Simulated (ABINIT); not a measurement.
# KF (Pm-3m): a self-consistent loop beyond G0W0, cycle by cycle, part 4 of 4

Wanted: G0W0 and self-consistent gaps of KF (Pm-3m), with the cost of the cycles.

ABINIT 10.8.3; LDA and many-body steps on it, plane waves. Known limits of the many-body steps: not at the basis limit; coarse k mesh.

So far. Step 20 (QSGW, cycle 6): Against the cycle before, the gap moves by −0.100 eV.

## (23) QSGW, cycle 7

This step: QSGW on LDA, plane waves, norm-conserving pseudopotentials.

The input, run.abi:

```
acell 3*1.0 Angstrom
rprim 
  3.258955000000 0.000000000000 0.000000000000
  0.000000000000 3.258955000000 0.000000000000
  0.000000000000 0.000000000000 3.258955000000
ntypat 2
znucl 19 9
natom 2
typat 1 2
xred 
  0.000000000000 0.000000000000 0.000000000000
  0.500000000000 0.500000000000 0.500000000000
pp_dirpath "pseudos"
pseudos "K.upf, F.upf"
ecut 36
ngkpt 4 4 4
nshiftk 1
shiftk 0 0 0
kptopt 1
chksymbreak 0
istwfk *1
occopt 1
irdwfk 1
optdriver 4
nband 27
gwcalctyp 28
ecutsigx 36
symsigma 0
nkptgw 10
kptgw 
  0.0000000000 0.0000000000 0.0000000000
  0.2500000000 0.0000000000 0.0000000000
  0.5000000000 0.0000000000 0.0000000000
  0.2500000000 0.2500000000 0.0000000000
  0.5000000000 0.2500000000 0.0000000000
  0.5000000000 0.5000000000 0.0000000000
  0.2500000000 0.2500000000 0.2500000000
  0.5000000000 0.2500000000 0.2500000000
  0.5000000000 0.5000000000 0.2500000000
  0.5000000000 0.5000000000 0.5000000000
bdgw 
  1 14
  1 14
  1 14
  1 14
  1 14
  1 14
  1 14
  1 14
  1 14
  1 14
ecuteps 3.2
irdscr 1
ppmodel 1
irdqps 1
rhoqpmix 0.3
indata_prefix "in"
outdata_prefix "out"
tmpdata_prefix "tmp"
```

Launch:

```bash
$ OMP_NUM_THREADS=1 mpirun -n 4 abinit run.abi > log
```

Numbers of over 12 decimals in the logs are rounded to 6 here.

Output:

```text
.Version 10.8.3 of ABINIT. v10.8.2 released Aug 2026.

 Symmetries : space group Pm -3 m (#221); Bravais cP (primitive cubic)
[... echo of the input left out ...]
== DATASET  1 ==================================================================
-   mpi_nproc: 4, omp_nthreads: 1 (-1 if OMP is not activated)

--- !DatasetInfo
iteration_state: {dtset: 1, }
dimensions: {natom: 2, nkpt: 10, mband: 27, nsppol: 1, nspinor: 1, nspden: 1, mpw: 2469, }
cutoff_energies: {ecut:  36.0, pawecutdg:  -1.0, }
[...]
.  kptgw no:  3; Maximum DeltaE = (  -0.002  -0.148) for band index:  2
[...]
.  kptgw no:  9; Maximum DeltaE = (   0.048  -0.058) for band index:  2
.  kptgw no: 10; Maximum DeltaE = (   0.038   0.092) for band index:  2

== END DATASET(S) ==============================================================
================================================================================

 -outvars: echo values of variables after computation  --------
           etotal      0.0000000000E+00
            nband          27
             nkpt          10
          spgroup         221
 [... the other variables as echoed above ...]

 Calculation completed.
```

It took 37 s on 4 MPI ranks of Arm Neoverse V1, shared host; peak memory 0.85 GiB.

This step gave:

```yaml
quasiparticle_gap_on_the_mesh: 11.81 eV
gap_of_the_density_functional_on_the_mesh: 5.937 eV
k_of_the_valence_top: 0.5, 0.5, 0
k_of_the_conduction_bottom: 0, 0, 0
least_direct_quasiparticle_gap_on_the_computed_points: 11.86 eV
```

Against the cycle before, the gap moves by −0.044 eV.

## (24) Screening, 4×4×4 mesh, 27 bands, screening to 87.1 eV

This step: RPA screening on LDA, plane waves, norm-conserving pseudopotentials.

The input, run.abi:

```
acell 3*1.0 Angstrom
rprim 
  3.258955000000 0.000000000000 0.000000000000
  0.000000000000 3.258955000000 0.000000000000
  0.000000000000 0.000000000000 3.258955000000
ntypat 2
znucl 19 9
natom 2
typat 1 2
xred 
  0.000000000000 0.000000000000 0.000000000000
  0.500000000000 0.500000000000 0.500000000000
pp_dirpath "pseudos"
pseudos "K.upf, F.upf"
ecut 36
ngkpt 4 4 4
nshiftk 1
shiftk 0 0 0
kptopt 1
chksymbreak 0
istwfk *1
occopt 1
irdwfk 1
optdriver 3
nband 27
ecuteps 3.2
inclvkb 2
awtr 1
symchi 1
gwcalctyp 28
mbpt_sciss 6.678 eV
nqptdm 1
qptdm 
  0 0 0
indata_prefix "in"
outdata_prefix "out"
tmpdata_prefix "tmp"
```

Output:

```text
.Version 10.8.3 of ABINIT. v10.8.2 released Aug 2026.

 Symmetries : space group Pm -3 m (#221); Bravais cP (primitive cubic)
[... echo of the input left out ...]
== DATASET  1 ==================================================================
-   mpi_nproc: 4, omp_nthreads: 1 (-1 if OMP is not activated)

--- !DatasetInfo
iteration_state: {dtset: 1, }
dimensions: {natom: 2, nkpt: 10, mband: 27, nsppol: 1, nspinor: 1, nspden: 1, mpw: 2469, }
cutoff_energies: {ecut:  36.0, pawecutdg:  -1.0, }
[...]
[... chi0 elements left out ...]
 For q-point:  0.000010 0.000020 0.000030
  dielectric constant =   1.7492
  dielectric constant without local fields =   1.8674

  Average fulfillment of the sum rule on Im[epsilon] for q-point    1 :     38.94  [%]
[... wings left out ...]
== END DATASET(S) ==============================================================
================================================================================

 -outvars: echo values of variables after computation  --------
           etotal      0.0000000000E+00
            nband          27
             nkpt          10
          spgroup         221
 [... the other variables as echoed above ...]

 Calculation completed.
```

The job ended after 2.8 s (4 MPI ranks; peak memory 0.11 GiB; 11 s of CPU time).

Numbers from this step:

```yaml
eps_infinity_with_local_fields_on_this_mesh_along_the_program_s_q_direction: 1.749
the_same_without_local_fields: 1.867
plasma_frequency: 25.25 eV
plane_waves_in_the_screening_matrix: 81
```

This screening uses the functional's bands under a rigid shift, the mean opening of the cycle before.

## (25) Screening, 4×4×4 mesh, 27 bands, screening to 87.1 eV

This step: RPA screening on LDA from quasiparticle energies and orbitals, plane waves, norm-conserving pseudopotentials.

run.abi: that of step 24 with these lines changed.

```diff
@@ -29,7 +29,15 @@
 symchi 1
+irdqps 1
 gwcalctyp 28
-mbpt_sciss 6.678 eV
-nqptdm 1
+nqptdm 9
 qptdm 
-  0 0 0
+  0.2500000000 0.0000000000 0.0000000000
+  0.5000000000 0.0000000000 0.0000000000
+  0.2500000000 0.2500000000 0.0000000000
+  0.5000000000 0.2500000000 0.0000000000
+  0.5000000000 0.5000000000 0.0000000000
+  0.2500000000 0.2500000000 0.2500000000
+  0.5000000000 0.2500000000 0.2500000000
+  0.5000000000 0.5000000000 0.2500000000
+  0.5000000000 0.5000000000 0.5000000000
 indata_prefix "in"
```

The input, mrgscr.stdin:

```
2
merged
q0_SCR
out_SCR
1
```

Launch:

```bash
$ OMP_NUM_THREADS=1 mpirun -n 4 abinit run.abi > log; mrgscr < mrgscr.stdin
```

Output:

```text
.Version 10.8.3 of ABINIT. v10.8.2 released Aug 2026.

 Symmetries : space group Pm -3 m (#221); Bravais cP (primitive cubic)
[... echo of the input left out ...]
== DATASET  1 ==================================================================
-   mpi_nproc: 4, omp_nthreads: 1 (-1 if OMP is not activated)

--- !DatasetInfo
iteration_state: {dtset: 1, }
dimensions: {natom: 2, nkpt: 10, mband: 27, nsppol: 1, nspinor: 1, nspden: 1, mpw: 2469, }
cutoff_energies: {ecut:  36.0, pawecutdg:  -1.0, }
[...]
q-point number  1        q = ( 0.250000, 0.000000, 0.000000) [r.l.u.]
--------------------------------------------------------------------------------
[... chi0 elements left out ...]
  Average fulfillment of the sum rule on Im[epsilon] for q-point    2 :     66.67  [%]

--------------------------------------------------------------------------------
  q-point number  2        q = ( 0.500000, 0.000000, 0.000000) [r.l.u.]
--------------------------------------------------------------------------------
[... chi0 elements left out ...]
  Average fulfillment of the sum rule on Im[epsilon] for q-point    3 :     55.86  [%]

 [... 7 further q-points ...]
```

Elapsed: 5 s, on 4 MPI ranks; peak memory 0.39 GiB.

Numbers from this step:

```
plasma frequency                    : 25.25 eV
plane waves in the screening matrix : 81
```

This screening reads the quasiparticle levels of the cycle before.

## (26) QSGW, cycle 8

This step: QSGW on LDA, plane waves, norm-conserving pseudopotentials.

run.abi: that of step 25 with these lines changed.

```diff
@@ -23,12 +23,10 @@
 irdwfk 1
-optdriver 3
+optdriver 4
 nband 27
-ecuteps 3.2
-inclvkb 2
-awtr 1
-symchi 1
-irdqps 1
 gwcalctyp 28
-nqptdm 9
-qptdm 
+ecutsigx 36
+symsigma 0
+nkptgw 10
+kptgw 
+  0.0000000000 0.0000000000 0.0000000000
   0.2500000000 0.0000000000 0.0000000000
@@ -42,2 +40,18 @@
   0.5000000000 0.5000000000 0.5000000000
+bdgw 
+  1 14
+  1 14
+  1 14
+  1 14
+  1 14
+  1 14
+  1 14
+  1 14
+  1 14
+  1 14
+ecuteps 3.2
+irdscr 1
+ppmodel 1
+irdqps 1
+rhoqpmix 0.3
 indata_prefix "in"
```

Launch:

```bash
$ OMP_NUM_THREADS=1 mpirun -n 4 abinit run.abi > log
```

Output:

```text
.Version 10.8.3 of ABINIT. v10.8.2 released Aug 2026.

 Symmetries : space group Pm -3 m (#221); Bravais cP (primitive cubic)
[... echo of the input left out ...]
== DATASET  1 ==================================================================
-   mpi_nproc: 4, omp_nthreads: 1 (-1 if OMP is not activated)

--- !DatasetInfo
iteration_state: {dtset: 1, }
dimensions: {natom: 2, nkpt: 10, mband: 27, nsppol: 1, nspinor: 1, nspden: 1, mpw: 2469, }
cutoff_energies: {ecut:  36.0, pawecutdg:  -1.0, }
[...]
.  kptgw no:  3; Maximum DeltaE = (   0.040  -0.191) for band index:  2
[...]
.  kptgw no:  9; Maximum DeltaE = (   0.043  -0.046) for band index:  1
.  kptgw no: 10; Maximum DeltaE = (   0.000   0.091) for band index:  2

== END DATASET(S) ==============================================================
================================================================================

 -outvars: echo values of variables after computation  --------
           etotal      0.0000000000E+00
            nband          27
             nkpt          10
          spgroup         221
 [... the other variables as echoed above ...]

 Calculation completed.
```

Elapsed: 37 s, on 4 MPI ranks; peak memory 0.85 GiB.

This step gave:

```
quasiparticle gap on the mesh                         : 11.8 eV
gap of the density functional on the mesh             : 5.937 eV
k of the valence top                                  : 0.5, 0.5, 0
k of the conduction bottom                            : 0, 0, 0
least direct quasiparticle gap on the computed points : 11.85 eV
```

Against the cycle before, the gap moves by −0.009 eV.

## (27) Side by side

Times are wall times on 4 MPI ranks of Arm Neoverse V1, shared host, good to a factor of about two. A run's time includes the screening step that it read.

| run | mesh | bands | screening cutoff (eV) | DFT gap (eV) | gap on the mesh (eV) | direct (eV) | ε∞ used | time |
| --- | --- | --- | --- | --- | --- | --- | --- | --- |
| G0W0 | 4×4×4 | 27 | 87.1 | 5.937 | 10.092 | 10.151 | 2.08 | 8.7 s |
| QSGW, cycle 1 | 4×4×4 | 27 | 87.1 | 5.937 | 10.853 | 10.902 | 2.08 | 43 s |
| QSGW, cycle 2 | 4×4×4 | 27 | 87.1 | 5.937 | 12.049 | 12.093 | 1.78 | 42 s |
| QSGW, cycle 3 | 4×4×4 | 27 | 87.1 | 5.937 | 12.218 | 12.264 | 1.74 | 40 s |
| QSGW, cycle 4 | 4×4×4 | 27 | 87.1 | 5.937 | 12.103 | 12.152 | 1.74 | 40 s |
| QSGW, cycle 5 | 4×4×4 | 27 | 87.1 | 5.937 | 11.953 | 12.004 | 1.74 | 41 s |
| QSGW, cycle 6 | 4×4×4 | 27 | 87.1 | 5.937 | 11.853 | 11.905 | 1.75 | 42 s |
| QSGW, cycle 7 | 4×4×4 | 27 | 87.1 | 5.937 | 11.809 | 11.861 | 1.75 | 45 s |
| QSGW, cycle 8 | 4×4×4 | 27 | 87.1 | 5.937 | 11.800 | 11.853 | 1.75 | 45 s |

## (28) Results

| Property | Result |
| --- | --- |
| G0W0 | 10.092 eV |
| QSGW, cycle 1 | 10.853 eV |
| QSGW, cycle 2 | 12.049 eV |
| QSGW, cycle 3 | 12.218 eV |
| QSGW, cycle 4 | 12.103 eV |
| QSGW, cycle 5 | 11.953 eV |
| QSGW, cycle 6 | 11.853 eV |
| QSGW, cycle 7 | 11.809 eV |
| QSGW, cycle 8 | 11.800 eV |
| known limits | not at the basis limit; coarse k mesh |

Only the bands that the input lists are updated; the others, empty or deep, keep the functional's energies or take a rigid shift. QSGW ends at 11.80 eV, +1.71 eV from G0W0, after 8 cycles that took 5.5 min beside the first screening; the last moved the gap by 0.009 eV. Bands and cutoff are finite, so the gap is not at the basis limit. The miss can reach some tenths of an eV and take either sign; the mesh is an error of its own. The 4×4×4 mesh is coarse for this cell, which bears on the long-range parts of exchange and screening. In the updated screening the q = 0 part is built from Kohn-Sham bands under a rigid shift, the other q from the quasiparticle levels.

[Paths, hosts, dates, memory and timing lines, banners, echoed tables and standing remarks are left out of the program output.]

[Logs are printed without paths, hosts, clocks, repeated set-up lines and the standing remarks that a program may print on its own settings, such as how far it seeks lower states.]

[Runs of the session that timed out or met a known fault of the program may be left out.]

[Hosts, paths, dates, database ids (printed as entryN), source tags and the programs' standing remarks are cut or masked in the printed files.]

[G0W0 gaps are taken among the corrected bands and points alone; a level outside them can change the order at an edge.]

[Where the unnamed code stands beside ABINIT at settings called matched, ABINIT's density can come from a denser mesh and the files from another edition; pairs whose starting gaps differed by over 0.03 eV were left out, so agreement reads better than it is.]
